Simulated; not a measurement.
## Liquid 72SiO2-16K2O-12SrO (mol %) at 1500 K (92 atoms): repeated cells from small to large

The cell holds 92 atoms: 23 Si, 10 K, 4 Sr and 55 O. Cell: a = 11.292 Å, b = 11.292 Å, c = 11.292 Å, α = 90.0°, β = 90.0°, γ = 90.0°. 92 atoms (23 Si, 10 K, 4 Sr, 55 O) placed at random at 2.62 g/cm^3, melted at 4000 K for 10 ps at fixed volume with the Morse and Coulomb pair potential with partial charges (Pedone, Malavasi, Menziani, Cormack and Segre, J. Phys. Chem. B 110, 11780 (2006)). Snapshot at the end of a hold of 10 ps at 1500 K and fixed volume.

| Property | Result |
| --- | --- |
| method | Kohn-Sham DFT, PBE, PAW (set soft_2), plane waves (and 2 further levels or steps) |
| program | unnamed code |
| settings of one run | cutoff 420 eV, 2×2×2 k-mesh, Fermi-Dirac occupations, smearing width 0.129 eV, threads 5, outputs asked (dos, eigenvalues, forces, populations, stress), repeats 1×1×1, PAW set soft 2 |
| cost | 7 runs, 4.8 min in all on 1 × NVIDIA H100 80GB HBM3 with 5 threads of AMD EPYC 7R13 (Zen 3), shared host (the runs of this entry) |
| notes | Each time is a single run, so ratios and crossover are rough. The bases also began from different starting densities. The highest filled and lowest empty levels differ by 1.73 eV (on the run’s k-points); a semilocal functional tends to put such gaps too low. In a disordered cell it changes from sample to sample and from frame to frame. The pressure of 7.7 GPa is that of one thermal frame, in which the classical model’s bond lengths enter as well as the volume, without the kinetic term. |
| free energy per atom | -820.2552 eV/atom |
| pressure | 7.684 GPa |
| r.m.s. force component | 2.96 eV/Å |
| spacing of highest filled and lowest empty level | 1.726 eV |
| wall time of the 7 DFT runs | 4.8 min |

Repeating the cell at Γ samples more k-points: in plane waves the energy difference from the dense mesh goes from 0.517 meV/atom at 92 atoms to 0 at 736, and the force difference from 3.1 to 0.023 meV/Å; the gap goes from 1.72 to 1.73 eV. With plane waves, the time grows as the 1.3 power of the atom count between the two largest sizes, 92 and 736 atoms. The smaller run is short enough for fixed overheads to flatten this slope.

[Hosts, paths, dates, database ids (printed as entryN), source tags and the programs' standing remarks are cut or masked in the printed files.]
